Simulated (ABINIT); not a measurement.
# Beyond one shot: Te2W (P6_3/mmc), part 2 of 3

How far does self-consistency move the gap of Te2W (P6_3/mmc)?

ABINIT 10.8.3; PBEsol and many-body steps on it, plane waves. Known limits of the many-body steps: not at the basis limit; mesh may overstate the screening; no spin-orbit coupling; coarse k mesh.

So far. Step 5 (evGW0, cycle 1): Against G0W0 in ABINIT (3×3×1 mesh, 260 bands, screening to 130.6 eV, Godby-Needs plasmon pole), the gap moves by +0.141 eV. This first cycle still uses the starting levels; it takes the full correction, at all points of the mesh, and its linearised value is 1.425 eV. Step 6 (evGW0, cycle 2): Against the cycle before, the gap moves by −0.100 eV.

## (7) evGW0, cycle 3

Level of this step: evGW0 on PBEsol, plane waves, norm-conserving pseudopotentials (ABINIT).

File run.abi:

```
acell 3*1.0 Angstrom
rprim 
  3.561546647824 -0.000000000006 0.000000000000
  -1.780773323907 3.084389873782 0.000000000000
  0.000000000000 0.000000000000 14.847225700000
ntypat 2
znucl 52 74
natom 6
typat 1 1 1 1 2 2
xred 
  0.333333333333 0.666666666667 0.870815100000
  0.666666666667 0.333333333333 0.129184900000
  0.666666666667 0.333333333333 0.370815100000
  0.333333333333 0.666666666667 0.629184900000
  0.333333333333 0.666666666667 0.250000000000
  0.666666666667 0.333333333333 0.750000000000
pp_dirpath "pseudos"
pseudos "Te.upf, W.upf"
ecut 58
ngkpt 3 3 1
nshiftk 1
shiftk 0 0 0
kptopt 1
chksymbreak 0
istwfk *1
occopt 1
irdwfk 1
optdriver 4
nband 260
gwcalctyp 10
ecutsigx 58
symsigma 1
nkptgw 3
kptgw 
  0.0000000000 0.0000000000 0.0000000000
  0.3333333333 0.0000000000 0.0000000000
  0.3333333333 0.3333333333 0.0000000000
bdgw 
  49 68
  49 68
  49 68
ecuteps 4.8
irdscr 1
ppmodel 1
irdqps 1
indata_prefix "in"
outdata_prefix "out"
tmpdata_prefix "tmp"
```

Run with:

```
$ OMP_NUM_THREADS=1 mpirun -n 8 abinit run.abi > log
```

Output:

```text
.Version 10.8.3 of ABINIT. v10.8.2 released Aug 2026.

 Symmetries : space group P6_3/m m c (#194); Bravais hP (primitive hexag.)
[... echo of the input left out ...]
== DATASET  1 ==================================================================
-   mpi_nproc: 8, omp_nthreads: 1 (-1 if OMP is not activated)

--- !DatasetInfo
iteration_state: {dtset: 1, }
dimensions: {natom: 6, nkpt: 3, mband: 260, nsppol: 1, nspinor: 1, nspden: 1, mpw: 23257, }
cutoff_energies: {ecut:  58.0, pawecutdg:  -1.0, }
[...]
Convergence of QP corrections
 >>>>> For spin  1 <<<<<
.  kptgw no:  1; Maximum DeltaE = ( -15.003  -0.000) for band index:  1
.  kptgw no:  2; Maximum DeltaE = ( -14.359  -0.000) for band index: 20
.  kptgw no:  3; Maximum DeltaE = ( -14.842   0.000) for band index:  1

== END DATASET(S) ==============================================================
================================================================================

 -outvars: echo values of variables after computation  --------
           etotal      0.0000000000E+00
            nband         260
             nkpt           3
          spgroup         194
 [... the other variables as echoed above ...]

 Calculation completed.
```

The job ended after 2.5 min (8 MPI ranks of Arm Neoverse V1, shared host; peak memory 6.7 GiB; 20 min of CPU time).

This step gave:

```
quasiparticle gap on the points computed              : 1.482 eV
gap of the density functional on the mesh             : 0.9402 eV
k of the valence top                                  : 0.3333, 0.3333, 0
k of the conduction bottom                            : 0.3333, 0.3333, 0
least direct quasiparticle gap on the computed points : 1.482 eV
```

Against the cycle before, the gap moves by +0.016 eV.

## (8) evGW0, cycle 4

run.abi is that of step 7.

Output:

```text
.Version 10.8.3 of ABINIT. v10.8.2 released Aug 2026.

 Symmetries : space group P6_3/m m c (#194); Bravais hP (primitive hexag.)
[... echo of the input left out ...]
== DATASET  1 ==================================================================
-   mpi_nproc: 8, omp_nthreads: 1 (-1 if OMP is not activated)

--- !DatasetInfo
iteration_state: {dtset: 1, }
dimensions: {natom: 6, nkpt: 3, mband: 260, nsppol: 1, nspinor: 1, nspden: 1, mpw: 23257, }
cutoff_energies: {ecut:  58.0, pawecutdg:  -1.0, }
[...]
Convergence of QP corrections
 >>>>> For spin  1 <<<<<
.  kptgw no:  1; Maximum DeltaE = ( -15.003  -0.000) for band index:  1
.  kptgw no:  2; Maximum DeltaE = ( -14.589  -0.000) for band index:  1
.  kptgw no:  3; Maximum DeltaE = ( -14.842   0.000) for band index:  1

== END DATASET(S) ==============================================================
================================================================================

 -outvars: echo values of variables after computation  --------
           etotal      0.0000000000E+00
            nband         260
             nkpt           3
          spgroup         194
 [... the other variables as echoed above ...]

 Calculation completed.
```

Elapsed: 2.5 min, on 8 MPI ranks; peak memory 6.7 GiB; 20 min of CPU time.

Numbers from this step:

```
quasiparticle gap on the points computed              : 1.479 eV
gap of the density functional on the mesh             : 0.9402 eV
k of the valence top                                  : 0.3333, 0.3333, 0
k of the conduction bottom                            : 0.3333, 0.3333, 0
least direct quasiparticle gap on the computed points : 1.479 eV
```

Against the cycle before, the gap moves by −0.003 eV.

## (9) Screening, 3×3×1 mesh, 260 bands, screening to 130.6 eV

This step: RPA screening on PBEsol, plane waves, norm-conserving pseudopotentials.

Edit run.abi of step 8 so:

```diff
@@ -27,20 +27,13 @@
 irdwfk 1
-optdriver 4
+optdriver 3
 nband 260
+ecuteps 4.8
+inclvkb 2
+awtr 1
+symchi 1
 gwcalctyp 10
-ecutsigx 58
-symsigma 1
-nkptgw 3
-kptgw 
-  0.0000000000 0.0000000000 0.0000000000
-  0.3333333333 0.0000000000 0.0000000000
-  0.3333333333 0.3333333333 0.0000000000
-bdgw 
-  49 68
-  49 68
-  49 68
-ecuteps 4.8
-irdscr 1
-ppmodel 1
-irdqps 1
+mbpt_sciss 0.499 eV
+nqptdm 1
+qptdm 
+  0 0 0
 indata_prefix "in"
```

Output:

```text
.Version 10.8.3 of ABINIT. v10.8.2 released Aug 2026.

 Symmetries : space group P6_3/m m c (#194); Bravais hP (primitive hexag.)
[... echo of the input left out ...]
== DATASET  1 ==================================================================
-   mpi_nproc: 8, omp_nthreads: 1 (-1 if OMP is not activated)

--- !DatasetInfo
iteration_state: {dtset: 1, }
dimensions: {natom: 6, nkpt: 3, mband: 260, nsppol: 1, nspinor: 1, nspden: 1, mpw: 23257, }
cutoff_energies: {ecut:  58.0, pawecutdg:  -1.0, }
electrons: {nelect:   1.24000000E+02, charge:   0.00000000E+00, occopt:   1.00000000E+00, tsmear:   1.00000000E-02, }

 SCREENING: Calculation of the susceptibility and dielectric matrices

 Based on a program developped by R.W. Godby, V. Olevano, G. Onida, and L. Reining.
 Incorporated in ABINIT by V. Olevano, G.-M. Rignanese, and M. Torrent.
.Using double precision arithmetic ; gwpc =  8

[... cell and pseudopotentials left out ...]
--------------------------------------------------------------------------------

 ==== K-mesh for the wavefunctions ====
 Number of points in the irreducible wedge :     3
[... list of points left out ...]
 Together with 24 symmetry operations and time-reversal symmetry
 yields     9 points in the full Brillouin Zone.

 ==== Q-mesh for the screening function ====
 Number of points in the irreducible wedge :     3
[... list of points left out ...]
 Together with 24 symmetry operations and time-reversal symmetry
 yields     9 points in the full Brillouin Zone.

 setmesh: FFT mesh size selected  =    30x   30x  128
          total number of points  =       115200

 vcoul_init : cutoff-mode = AUXILIARY_FUNCTION
 q-points for optical limit:   1
     1)      0.000010    0.000020    0.000030

 Dielectric matrix will be calculated only for some
 selected q points provided by the user through the input variables
 nqptdm and qptdm

- screening: taking advantage of time-reversal symmetry
- Maximum band index for partially occupied states nbvw = 62
- Remaining bands to be divided among processors   nbcw = 198
- Number of bands treated by each node ~24

 rdqps: reading QP wavefunctions of the previous step
        looking for file in_QPS
 file not found, 1st iteration initialized with KS eigenelements

 screening : performing a first self-consistency
 update of the energies in W by a scissor operator
 applying a scissor operator of [eV] :   0.499

 Number of electrons calculated from density =  124.0000; Expected =  124.0000
 average of density, n =  0.112661
 r_s =    1.2844
 omega_plasma =   32.3774 [eV]

 calculating chi0 at frequencies [eV] :
  1    0.000000E+00    0.000000E+00
  2    0.000000E+00    3.237737E+01

--------------------------------------------------------------------------------
  q-point number  1        q = ( 0.000000, 0.000000, 0.000000) [r.l.u.]
--------------------------------------------------------------------------------
[... chi0 elements left out ...]
 For q-point:  0.000010 0.000020 0.000030
  dielectric constant =  21.5285
  dielectric constant without local fields =  24.0233

  Average fulfillment of the sum rule on Im[epsilon] for q-point    1 :     64.64  [%]
[... wings left out ...]
== END DATASET(S) ==============================================================
================================================================================

 -outvars: echo values of variables after computation  --------
           etotal      0.0000000000E+00
            nband         260
             nkpt           3
          spgroup         194
 [... the other variables as echoed above ...]

 Calculation completed.
```

Elapsed: 2.2 min, on 8 MPI ranks; peak memory 7.5 GiB.

Numbers from this step:

- ε∞ with local fields, on this mesh, along the program's q direction: 21.53
- the same without local fields: 24.02
- plasma frequency: 32.38 eV
- plane waves in the screening matrix: 561

This screening uses the functional's bands under a rigid shift, the mean opening of the cycle before.

## (10) Screening, 3×3×1 mesh, 260 bands, screening to 130.6 eV

This step: RPA screening on PBEsol from quasiparticle energies, plane waves, norm-conserving pseudopotentials.

Edit run.abi of step 9 so:

```diff
@@ -33,7 +33,8 @@
 symchi 1
+irdqps 1
 gwcalctyp 10
-mbpt_sciss 0.499 eV
-nqptdm 1
+nqptdm 2
 qptdm 
-  0 0 0
+  0.3333333333 0.0000000000 0.0000000000
+  0.3333333333 0.3333333333 0.0000000000
 indata_prefix "in"
```

File mrgscr.stdin:

```
2
merged
q0_SCR
out_SCR
1
```

Run with:

```
$ OMP_NUM_THREADS=1 mpirun -n 8 abinit run.abi > log; mrgscr < mrgscr.stdin
```

Output:

```text
.Version 10.8.3 of ABINIT. v10.8.2 released Aug 2026.

 Symmetries : space group P6_3/m m c (#194); Bravais hP (primitive hexag.)
[... echo of the input left out ...]
== DATASET  1 ==================================================================
-   mpi_nproc: 8, omp_nthreads: 1 (-1 if OMP is not activated)

--- !DatasetInfo
iteration_state: {dtset: 1, }
dimensions: {natom: 6, nkpt: 3, mband: 260, nsppol: 1, nspinor: 1, nspden: 1, mpw: 23257, }
cutoff_energies: {ecut:  58.0, pawecutdg:  -1.0, }
[...]
q-point number  2        q = ( 0.333333, 0.333333, 0.000000) [r.l.u.]
--------------------------------------------------------------------------------
[... chi0 elements left out ...]
  Average fulfillment of the sum rule on Im[epsilon] for q-point    3 :     56.89  [%]

== END DATASET(S) ==============================================================
================================================================================

 -outvars: echo values of variables after computation  --------
           etotal      0.0000000000E+00
            nband         260
             nkpt           3
          spgroup         194
 [... the other variables as echoed above ...]

 Calculation completed.
```

It took 47 s on 8 MPI ranks; peak memory 5.4 GiB.

Numbers from this step:

```
plasma frequency                    : 32.38 eV
plane waves in the screening matrix : 561
```

This screening reads the quasiparticle levels of the cycle before.

## (11) evGW, cycle 1

This step: evGW on PBEsol, plane waves, norm-conserving pseudopotentials.

Edit run.abi of step 10 so:

```diff
@@ -27,14 +27,20 @@
 irdwfk 1
-optdriver 3
+optdriver 4
 nband 260
-ecuteps 4.8
-inclvkb 2
-awtr 1
-symchi 1
-irdqps 1
 gwcalctyp 10
-nqptdm 2
-qptdm 
+ecutsigx 58
+symsigma 1
+nkptgw 3
+kptgw 
+  0.0000000000 0.0000000000 0.0000000000
   0.3333333333 0.0000000000 0.0000000000
   0.3333333333 0.3333333333 0.0000000000
+bdgw 
+  49 68
+  49 68
+  49 68
+ecuteps 4.8
+irdscr 1
+ppmodel 1
+irdqps 1
 indata_prefix "in"
```

Run with:

```
$ OMP_NUM_THREADS=1 mpirun -n 8 abinit run.abi > log
```

Output:

```text
.Version 10.8.3 of ABINIT. v10.8.2 released Aug 2026.

 Symmetries : space group P6_3/m m c (#194); Bravais hP (primitive hexag.)
[... echo of the input left out ...]
== DATASET  1 ==================================================================
-   mpi_nproc: 8, omp_nthreads: 1 (-1 if OMP is not activated)

--- !DatasetInfo
iteration_state: {dtset: 1, }
dimensions: {natom: 6, nkpt: 3, mband: 260, nsppol: 1, nspinor: 1, nspden: 1, mpw: 23257, }
cutoff_energies: {ecut:  58.0, pawecutdg:  -1.0, }
[...]
Convergence of QP corrections
 >>>>> For spin  1 <<<<<
.  kptgw no:  1; Maximum DeltaE = ( -15.013   0.000) for band index:  1
.  kptgw no:  2; Maximum DeltaE = ( -14.863   0.000) for band index:  3
.  kptgw no:  3; Maximum DeltaE = ( -14.802   0.000) for band index:  2

== END DATASET(S) ==============================================================
================================================================================

 -outvars: echo values of variables after computation  --------
           etotal      0.0000000000E+00
            nband         260
             nkpt           3
          spgroup         194
 [... the other variables as echoed above ...]

 Calculation completed.
```

The job ended after 2.5 min (8 MPI ranks; peak memory 6.7 GiB; 20 min of CPU time).

Numbers from this step:

```
quasiparticle gap on the points computed              : 1.536 eV
gap of the density functional on the mesh             : 0.9402 eV
k of the valence top                                  : 0.3333, 0.3333, 0
k of the conduction bottom                            : 0.3333, 0.3333, 0
least direct quasiparticle gap on the computed points : 1.536 eV
```

Against G0W0 in ABINIT (3×3×1 mesh, 260 bands, screening to 130.6 eV, Godby-Needs plasmon pole), the gap moves by +0.111 eV.

## (12) Screening, 3×3×1 mesh, 260 bands, screening to 130.6 eV

This step: RPA screening on PBEsol, plane waves, norm-conserving pseudopotentials.

Edit run.abi of step 11 so:

```diff
@@ -27,20 +27,13 @@
 irdwfk 1
-optdriver 4
+optdriver 3
 nband 260
+ecuteps 4.8
+inclvkb 2
+awtr 1
+symchi 1
 gwcalctyp 10
-ecutsigx 58
-symsigma 1
-nkptgw 3
-kptgw 
-  0.0000000000 0.0000000000 0.0000000000
-  0.3333333333 0.0000000000 0.0000000000
-  0.3333333333 0.3333333333 0.0000000000
-bdgw 
-  49 68
-  49 68
-  49 68
-ecuteps 4.8
-irdscr 1
-ppmodel 1
-irdqps 1
+mbpt_sciss 0.565 eV
+nqptdm 1
+qptdm 
+  0 0 0
 indata_prefix "in"
```

Output:

```text
.Version 10.8.3 of ABINIT. v10.8.2 released Aug 2026.

 Symmetries : space group P6_3/m m c (#194); Bravais hP (primitive hexag.)
[... echo of the input left out ...]
== DATASET  1 ==================================================================
-   mpi_nproc: 8, omp_nthreads: 1 (-1 if OMP is not activated)

--- !DatasetInfo
iteration_state: {dtset: 1, }
dimensions: {natom: 6, nkpt: 3, mband: 260, nsppol: 1, nspinor: 1, nspden: 1, mpw: 23257, }
cutoff_energies: {ecut:  58.0, pawecutdg:  -1.0, }
[...]
[... chi0 elements left out ...]
 For q-point:  0.000010 0.000020 0.000030
  dielectric constant =  20.9614
  dielectric constant without local fields =  23.3128

  Average fulfillment of the sum rule on Im[epsilon] for q-point    1 :     64.87  [%]
[... wings left out ...]
== END DATASET(S) ==============================================================
================================================================================

 -outvars: echo values of variables after computation  --------
           etotal      0.0000000000E+00
            nband         260
             nkpt           3
          spgroup         194
 [... the other variables as echoed above ...]

 Calculation completed.
```

Wall time 2.3 min (8 MPI ranks); peak memory 7.5 GiB.

Numbers from this step:

```yaml
eps_infinity_with_local_fields_on_this_mesh_along_the_program_s_q_direction: 20.96
the_same_without_local_fields: 23.31
plasma_frequency: 32.38 eV
plane_waves_in_the_screening_matrix: 561
```

This screening uses the functional's bands under a rigid shift, the mean opening of the cycle before.

[end of part 2 of 3]

[Paths, hosts, dates, memory and timing lines, banners, echoed tables and standing remarks are left out of the program output.]

[Logs are printed without paths, hosts, clocks, repeated set-up lines and the standing remarks that a program may print on its own settings, such as how far it seeks lower states.]

[Runs of the session that timed out or met a known fault of the program may be left out.]

[Hosts, paths, dates, database ids (printed as entryN), source tags and the programs' standing remarks are cut or masked in the printed files.]

[G0W0 gaps are taken among the corrected bands and points alone; a level outside them can change the order at an edge.]

[Where the unnamed code stands beside ABINIT at settings called matched, ABINIT's density can come from a denser mesh and the files from another edition; pairs whose starting gaps differed by over 0.03 eV were left out, so agreement reads better than it is.]
